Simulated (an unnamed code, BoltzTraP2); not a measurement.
**Strain and the band edges of MnF2**

Aim: how do the band edges of MnF2 move and split under small strains?

Main program and level: unnamed code; DFT PBEsol+U, scalar-relativistic, plane waves, PAW.

In doubt: warnings of the run leave room for a lower electronic state (steps 2, 4, 5, 6, 7, 8), so energies may not be the lowest and differences between runs may mislead.

## Step 1: The structure

Symmetry: P4_2/mnm, No. 136, tetragonal system. The conventional cell has a = 4.874 Å, b = 4.874 Å, c = 3.311 Å, α = 90.00°, β = 90.00°, γ = 90.00°. Nearest to Mn lie 6 F at 2.10 to 2.13 Å. Nearest to F lie 3 Mn at 2.10 to 2.13 Å. Farther neighbours and most contacts between anions are not listed.

## Step 2: Run at the given cell

The cell keeps its given size, so that the results do not carry the functional's error in volume. The ions relax in it.

Contents of input.yaml:

```yaml
crystal:
  lattice:
    - [4.8738, 0.0, 0.0]
    - [0.0, 4.8738, 0.0]
    - [0.0, 0.0, 3.3107]
  atoms:
    - { symbol: Mn, position: [0.0, 0.0, 0.0], spin: 4.65 }
    - { symbol: Mn, position: [0.5, 0.5, 0.5], spin: 4.65 }
    - { symbol: F, position: [0.3053, 0.3053, 0.0] }
    - { symbol: F, position: [0.1947, 0.8053, 0.5] }
    - { symbol: F, position: [0.6947, 0.6947, 0.0] }
    - { symbol: F, position: [0.8053, 0.1947, 0.5] }
kpoints:
  mp_grid: { grid: [6, 6, 8] }
hamiltonian:
  xc: pbesol
  hubbard: { sites: [{ species: Mn, l: d, u_eff: 3.9 }] }
scf:
  occupations: { method: gaussian, width: 0.02 }
output:
  forces: true
  stress: true
  eigenvalues: true
  populations: true
  write_density: true
  write_potential: true
  elf: true
  volumetric_format: npy
magnetization:
  spin_polarized: true
relax:
  adjacent_minimum: "off"
  f_tol: 0.001
  max_steps: 60
```

Run with:

```console
$ dft run input.yaml --threads 4 --pin off --max-ram 16384MiB --backend cpu --events-out ev --progress --plain --runs-dir out
```

Numbers of over 12 decimals in the logs are rounded to 6 here.

The log of the run:

```text
[...]
- { symbol: F, position: [0.694836, 0.694836, 0.0] }
    - { symbol: F, position: [0.805164, 0.194836, 0.500000] }
--- Löwdin populations: 6 sites ---
  site symbol       q [e]    m [muB]
     0     Mn     13.5629     4.8035
     1     Mn     13.5629     4.8035
     2      F      7.6662     0.0866
     3      F      7.6662     0.0866
     4      F      7.6662     0.0866
     5      F      7.6662     0.0866
  spilling = 0.003608 (of n_electrons = 58.000000)
[key lines of the parts left out:]
SCF converged after 5 iterations
Magnetization: 10.0000 μB (34.0000 up, 24.0000 down)
Free energy (F): -10940.513484 eV
Fermi energy:    7.061860 eV
P = ⅓ Tr σ = 1.4959 GPa (14.959 kbar)
```

The job ended after 16 s (4 threads of Arm Neoverse V2, shared host; peak memory 0.63 GiB; 59 s of CPU time).

No atom moved by 0.005 Å in the relaxation.

This step gave:

* free energy: -10940.5135 eV
* magnetization: 10.000 μB
* absolute magnetization: 10.00 μB
* site moments: 4.226, 4.226, 0.06878, 0.06878, 0.06878, 0.06878 μB
* pressure: 1.496 GPa
* energy per atom: -1823.4189 eV
* volume per atom: 13.11 Å³
* gap by spin: 2.254, 6.202 eV
* VBM k: 0, 0, 0
* CBM k: 0, 0, 0
* gap on the ground-state mesh: 2.254 eV
* direct gap on the ground-state mesh: 2.254 eV

## Step 3: Curvature at the band edges

The curvature is taken from levels at small steps around each extremum, in 13 directions and at two step lengths.

Contents of input.yaml:

```yaml
crystal:
  lattice:
    - [4.8738, 0.0, 0.0]
    - [0.0, 4.8738, 0.0]
    - [0.0, 0.0, 3.3107]
  atoms:
    - { symbol: Mn, position: [0.0, 0.0, 0.0], spin: 4.65 }
    - { symbol: Mn, position: [0.5, 0.5, 0.5], spin: 4.65 }
    - { symbol: F, position: [0.3051638658, 0.3051638658, 0.0] }
    - { symbol: F, position: [0.1948361342, 0.8051638658, 0.5] }
    - { symbol: F, position: [0.6948361342, 0.6948361342, 0.0] }
    - { symbol: F, position: [0.8051638658, 0.1948361342, 0.5] }
kpoints:
  mp_grid: { grid: [6, 6, 8] }
hamiltonian:
  xc: pbesol
  hubbard: { sites: [{ species: Mn, l: d, u_eff: 3.9 }] }
scf:
  occupations: { method: gaussian, width: 0.01 }
  n_extra_bands: 12
output:
  eigenvalues: true
  populations: true
  eigenstates:
    kpoints:
      - [0.0, 0.0, 0.0]
      - [0.006205515, 0.0, 0.0]
      - [0.0, 0.006205515, 0.0]
      - [0.0, 0.0, 0.004215314]
      - [0.004387962, 0.004387962, 0.0]
      - [0.004387962, -0.004387962, 0.0]
      - [0.004387962, 0.0, 0.002980677]
      - [0.004387962, 0.0, -0.002980677]
      [... 151 more points cut here ...]
magnetization:
  spin_polarized: true
checkpoint:
  read: start.run
  write: ck
  compress: false
  write_wavefunctions: false
  write_every: 100000
```

The log of the run:

```text
[...]
k-point 49 ↓: bands = [... 25 lower, 11.0493, 11.0674, 11.0674, 11.3038, 11.3038, 11.6434, 11.6434, 11.9629, ... 8 higher]
Occupation matrices written to <dir>
--- Löwdin populations: 6 sites ---
  site symbol       q [e]    m [muB]
     0     Mn     13.5629     4.8035
     1     Mn     13.5629     4.8035
     2      F      7.6662     0.0866
     3      F      7.6662     0.0866
     4      F      7.6662     0.0866
     5      F      7.6662     0.0866
  spilling = 0.003608 (of n_electrons = 58.000000)
[key lines of the parts left out:]
SCF converged after 2 iterations
Magnetization: 10.0000 μB (34.0000 up, 24.0000 down)
Free energy (F): -10940.513598 eV
Fermi energy:    7.061883 eV
```

The job ended after 12 s (4 threads; peak memory 0.85 GiB; 42 s of CPU time).

This step gave:

| Property | Result |
| --- | --- |
| free energy | -10940.5136 eV |
| site moments | 4.226, 4.226, 0.06877, 0.06877, 0.06877, 0.06877 μB |
| gap | 2.254 eV |
| least direct gap at the extrema | 2.254 eV |

Principal masses from central differences at 0.008 and 0.03 1/Å; none where several bands meet, where no mass tensor could be fitted or where the gap at the point is too small for a parabola. Band extrema:

| band | point | k1 | k2 | k3 | valleys in the zone | degeneracy | E - E_VBM (eV) | direct gap there (eV) | m1 (m_e) | m2 (m_e) | m3 (m_e) | DOS mass of one valley (m_e) | conductivity mass (m_e) | non-parabolicity (1/eV) |
| --- | --- | --- | --- | --- | --- | --- | --- | --- | --- | --- | --- | --- | --- | --- |
| conduction | Γ | 0 | 0 | 0 | 1 | 1 | 2.254 | 2.254 | 0.457 | 0.487 | 0.487 | 0.477 | 0.477 | - |
| valence | Γ | 0 | 0 | 0 | 1 | 1 | 0 | 2.254 | 1.69 | 1.69 | 1.79 | 1.73 | 1.73 | - |
| valence | R | 0 | -0.5 | -0.5 | 2 | 2 | -0.3239 | 5.168 | - | - | - | - | - | - |

The refined gap is 2.254 eV, within a few meV of the value on the ground-state mesh.

## Step 4: Strained cell: uniform, +0.5 %

Uniform scaling of the cell gives the volume potentials and the stiffness against it.

The cell differs from the one that the last finished run ended in (a 4.874 → 4.898 Å, b 4.874 → 4.898 Å, c 3.311 → 3.327 Å).

Contents of input.yaml:

```yaml
crystal:
  lattice:
    - [4.898169, 0.0, 0.0]
    - [0.0, 4.898169, 0.0]
    - [0.0, 0.0, 3.3272535]
  atoms:
    - { symbol: Mn, position: [0.0, 0.0, 0.0], spin: 4.65 }
    - { symbol: Mn, position: [0.5, 0.5, 0.5], spin: 4.65 }
    - { symbol: F, position: [0.3051638658, 0.3051638658, 0.0] }
    - { symbol: F, position: [0.1948361342, 0.8051638658, 0.5] }
    - { symbol: F, position: [0.6948361342, 0.6948361342, 0.0] }
    - { symbol: F, position: [0.8051638658, 0.1948361342, 0.5] }
kpoints:
  mp_grid: { grid: [4, 4, 6] }
hamiltonian:
  xc: pbesol
  hubbard: { sites: [{ species: Mn, l: d, u_eff: 3.9 }] }
scf:
  occupations: { method: gaussian, width: 0.01 }
  n_extra_bands: 8
output:
  forces: true
  stress: true
  eigenvalues: true
  populations: true
  eigenstates: { kpoints: [[0.0, 0.0, 0.0], [0.0, 0.0, 0.0]] }
  write_potential: true
  volumetric_format: npy
magnetization:
  spin_polarized: true
relax:
  adjacent_minimum: "off"
  f_tol: 0.002
  max_steps: 30
```

The log of the run:

```text
[...]
- { symbol: F, position: [0.694512, 0.694512, 0] }
    - { symbol: F, position: [0.805488, 0.194512, 0.5] }
--- Löwdin populations: 6 sites ---
  site symbol       q [e]    m [muB]
     0     Mn     13.5583     4.8089
     1     Mn     13.5583     4.8089
     2      F      7.6681     0.0839
     3      F      7.6681     0.0839
     4      F      7.6681     0.0839
     5      F      7.6681     0.0839
  spilling = 0.003639 (of n_electrons = 58.000000)
[key lines of the parts left out:]
SCF converged after 5 iterations
Magnetization: 10.0000 μB (34.0000 up, 24.0000 down)
Free energy (F): -10940.519360 eV
Fermi energy:    6.808181 eV
P = ⅓ Tr σ = 0.0607 GPa (0.607 kbar)
```

The job ended after 7.3 s (4 threads; peak memory 0.49 GiB; 27 s of CPU time).

No atom moved by 0.005 Å in the relaxation.

A gap read on the k-mesh alone can miss the band edges.

From the run's Fermi level; bands 1 to 58 are filled; both spin channels merged, filled and empty levels each in order. Levels at the listed points:

| k1 | k2 | k3 | band 56 (eV) | band 57 (eV) | band 58 (eV) | band 59 (eV) | band 60 (eV) | band 61 (eV) |
| --- | --- | --- | --- | --- | --- | --- | --- | --- |
| 0 | 0 | 0 | -1.718 | -1.718 | -1.142 | 1.142 | 2.132 | 3.588 |
| 0 | 0 | 0 | -1.718 | -1.718 | -1.142 | 1.142 | 2.132 | 3.588 |

The pressure is 0.06 GPa.

## Step 5: Strained cell: uniform, -0.5 %

The opposite sign, so that central differences cancel the even orders.

The cell differs from the one that the last finished run ended in (a 4.898 → 4.849 Å, b 4.898 → 4.849 Å, c 3.327 → 3.294 Å).

input.yaml: that of step 4 with these lines changed.

```diff
@@ -2,5 +2,5 @@
   lattice:
-    - [4.898169, 0.0, 0.0]
-    - [0.0, 4.898169, 0.0]
-    - [0.0, 0.0, 3.3272535]
+    - [4.849431, 0.0, 0.0]
+    - [0.0, 4.849431, 0.0]
+    - [0.0, 0.0, 3.2941465]
   atoms:
```

The log of the run:

```text
[...]
Crystal: 6 atoms, lattice volume = 77.468 Å³
Basis set: ecut = 420 eV, 1511 PW (Γ), exchange–correlation on 72×72×48 points (8 copies of the dense FFT grid, shifted against one another)
Bands: 37, of which v1, the nominal top of the filled ones, is band 29 counted from 1 (28 counted from 0)
[...]
- { symbol: F, position: [0.695131, 0.695131, 0] }
    - { symbol: F, position: [0.804869, 0.195131, 0.500000] }
--- Löwdin populations: 6 sites ---
  site symbol       q [e]    m [muB]
     0     Mn     13.5675     4.7979
     1     Mn     13.5675     4.7979
     2      F      7.6643     0.0895
     3      F      7.6643     0.0895
     4      F      7.6643     0.0895
     5      F      7.6643     0.0895
  spilling = 0.003579 (of n_electrons = 58.000000)
[key lines of the parts left out:]
SCF converged after 5 iterations
Magnetization: 10.0000 μB (34.0000 up, 24.0000 down)
Free energy (F): -10940.497215 eV
Fermi energy:    7.320853 eV
P = ⅓ Tr σ = 3.0425 GPa (30.425 kbar)
```

Elapsed: 7.6 s, on 4 threads; peak memory 0.48 GiB.

Hardly anything moved in the relaxation; the energy changed by under 0.2 meV an atom.

From the run's Fermi level; bands 1 to 58 are filled; both spin channels merged, filled and empty levels each in order. Levels at the listed points:

```
k1  k2  k3  band 56 (eV)  band 57 (eV)  band 58 (eV)  band 59 (eV)  band 60 (eV)  band 61 (eV)
 0   0   0        -1.745        -1.745        -1.113         1.113          2.08         3.473
 0   0   0        -1.745        -1.745        -1.113         1.113          2.08         3.473
```

The pressure is 3.04 GPa.

## Step 6: Strained cell: along x, +0.5 %

A stretch along x gives the potentials and stresses for that axis.

The cell differs from the one that the last finished run ended in (a 4.849 → 4.898 Å, b 4.849 → 4.874 Å, c 3.294 → 3.311 Å).

input.yaml: that of step 5 with these lines changed.

```diff
@@ -2,5 +2,5 @@
   lattice:
-    - [4.849431, 0.0, 0.0]
-    - [0.0, 4.849431, 0.0]
-    - [0.0, 0.0, 3.2941465]
+    - [4.898169, 0.0, 0.0]
+    - [0.0, 4.8738, 0.0]
+    - [0.0, 0.0, 3.3107]
   atoms:
```

The log of the run:

```text
[...]
Crystal: 6 atoms, lattice volume = 79.035 Å³
Basis set: ecut = 420 eV, 1527 PW (Γ), exchange–correlation on 72×72×48 points (8 copies of the dense FFT grid, shifted against one another)
Bands: 37, of which v1, the nominal top of the filled ones, is band 29 counted from 1 (28 counted from 0)
Symmetry: 8 space group operations
[...]
- { symbol: F, position: [0.805164, 0.194836, 0.500000] }
--- Löwdin populations: 6 sites ---
  site symbol       q [e]    m [muB]
     0     Mn     13.5615     4.8051
     1     Mn     13.5615     4.8051
     2      F      7.6668     0.0858
     3      F      7.6668     0.0858
     4      F      7.6668     0.0858
     5      F      7.6668     0.0858
  spilling = 0.003618 (of n_electrons = 58.000000)
[key lines of the parts left out:]
SCF converged after 3 iterations
Magnetization: 10.0000 μB (34.0000 up, 24.0000 down)
Free energy (F): -10940.516638 eV
Fermi energy:    6.976570 eV
P = ⅓ Tr σ = 1.0377 GPa (10.377 kbar)
```

Run time: 8.8 s. Hardware: 4 threads; peak memory 0.55 GiB.

No atom moved by 0.005 Å in the relaxation.

From the run's Fermi level; bands 1 to 58 are filled; both spin channels merged, filled and empty levels each in order. Levels at the listed points:

| k1 | k2 | k3 | band 56 (eV) | band 57 (eV) | band 58 (eV) | band 59 (eV) | band 60 (eV) | band 61 (eV) |
| --- | --- | --- | --- | --- | --- | --- | --- | --- |
| 0 | 0 | 0 | -1.727 | -1.724 | -1.133 | 1.133 | 2.119 | 3.546 |
| 0 | 0 | 0 | -1.727 | -1.724 | -1.133 | 1.133 | 2.119 | 3.546 |

## Step 7: Strained cell: along x, -0.5 %

The same strain reversed: the difference of the two runs gives the linear term.

The cell differs from the one that the last finished run ended in (a 4.898 → 4.849 Å).

input.yaml: that of step 6 with these lines changed.

```diff
@@ -2,3 +2,3 @@
   lattice:
-    - [4.898169, 0.0, 0.0]
+    - [4.849431, 0.0, 0.0]
     - [0.0, 4.8738, 0.0]
```

The log of the run:

```text
[...]
Crystal: 6 atoms, lattice volume = 78.249 Å³
Basis set: ecut = 420 eV, 1515 PW (Γ), exchange–correlation on 72×72×48 points (8 copies of the dense FFT grid, shifted against one another)
Bands: 37, of which v1, the nominal top of the filled ones, is band 29 counted from 1 (28 counted from 0)
Symmetry: 8 space group operations
[...]
- { symbol: F, position: [0.8051638658, 0.1948361342, 0.500000] }
--- Löwdin populations: 6 sites ---
  site symbol       q [e]    m [muB]
     0     Mn     13.5643     4.8018
     1     Mn     13.5643     4.8018
     2      F      7.6657     0.0875
     3      F      7.6657     0.0875
     4      F      7.6657     0.0875
     5      F      7.6657     0.0875
  spilling = 0.003599 (of n_electrons = 58.000000)
[key lines of the parts left out:]
SCF converged after 3 iterations
Magnetization: 10.0000 μB (34.0000 up, 24.0000 down)
Free energy (F): -10940.509383 eV
Fermi energy:    7.147876 eV
P = ⅓ Tr σ = 1.9660 GPa (19.660 kbar)
```

Wall time 8.9 s (4 threads); peak memory 0.54 GiB; 32 s of CPU time.

Hardly anything moved in the relaxation; the energy changed by under 0.2 meV an atom.

From the run's Fermi level; bands 1 to 58 are filled; both spin channels merged, filled and empty levels each in order. Levels at the listed points:

```csv
k1,k2,k3,band 56 (eV),band 57 (eV),band 58 (eV),band 59 (eV),band 60 (eV),band 61 (eV)
0,0,0,-1.74,-1.736,-1.121,1.121,2.094,3.516
0,0,0,-1.74,-1.736,-1.121,1.121,2.094,3.516
```

## Step 8: Strained cell: along z, +0.5 %

A stretch along z gives the potentials and stresses for that axis.

The cell differs from the one that the last finished run ended in (a 4.849 → 4.874 Å, c 3.311 → 3.327 Å).

input.yaml: that of step 7 with these lines changed.

```diff
@@ -2,5 +2,5 @@
   lattice:
-    - [4.849431, 0.0, 0.0]
+    - [4.8738, 0.0, 0.0]
     - [0.0, 4.8738, 0.0]
-    - [0.0, 0.0, 3.3107]
+    - [0.0, 0.0, 3.3272535]
   atoms:
```

The log of the run:

```text
[...]
Crystal: 6 atoms, lattice volume = 79.035 Å³
Basis set: ecut = 420 eV, 1519 PW (Γ), exchange–correlation on 72×72×48 points (8 copies of the dense FFT grid, shifted against one another)
Bands: 37, of which v1, the nominal top of the filled ones, is band 29 counted from 1 (28 counted from 0)
[...]
- { symbol: F, position: [0.694526, 0.694526, 0] }
    - { symbol: F, position: [0.805474, 0.194526, 0.500000] }
--- Löwdin populations: 6 sites ---
  site symbol       q [e]    m [muB]
     0     Mn     13.5610     4.8058
     1     Mn     13.5610     4.8058
     2      F      7.6670     0.0855
     3      F      7.6670     0.0855
     4      F      7.6670     0.0855
     5      F      7.6670     0.0855
  spilling = 0.003620 (of n_electrons = 58.000000)
[key lines of the parts left out:]
SCF converged after 5 iterations
Magnetization: 10.0000 μB (34.0000 up, 24.0000 down)
Free energy (F): -10940.516212 eV
Fermi energy:    6.977122 eV
P = ⅓ Tr σ = 0.9421 GPa (9.421 kbar)
```

Run time: 7.9 s. Hardware: 4 threads; peak memory 0.49 GiB; 28 s of CPU time.

From the run's Fermi level; bands 1 to 58 are filled; both spin channels merged, filled and empty levels each in order. Levels at the listed points:

| k1 | k2 | k3 | band 56 (eV) | band 57 (eV) | band 58 (eV) | band 59 (eV) | band 60 (eV) | band 61 (eV) |
| --- | --- | --- | --- | --- | --- | --- | --- | --- |
| 0 | 0 | 0 | -1.731 | -1.731 | -1.129 | 1.129 | 2.107 | 3.558 |
| 0 | 0 | 0 | -1.731 | -1.731 | -1.129 | 1.129 | 2.107 | 3.558 |

[end of part 1 of 2]

[Launcher and loader lines and one remark on files are left out of these logs.]

[Logs are printed without paths, hosts, clocks, repeated set-up lines and the standing remarks that a program may print on its own settings, such as how far it seeks lower states.]

[Hosts, paths, dates, database ids (printed as entryN), source tags and the programs' standing remarks are cut or masked in the printed files.]
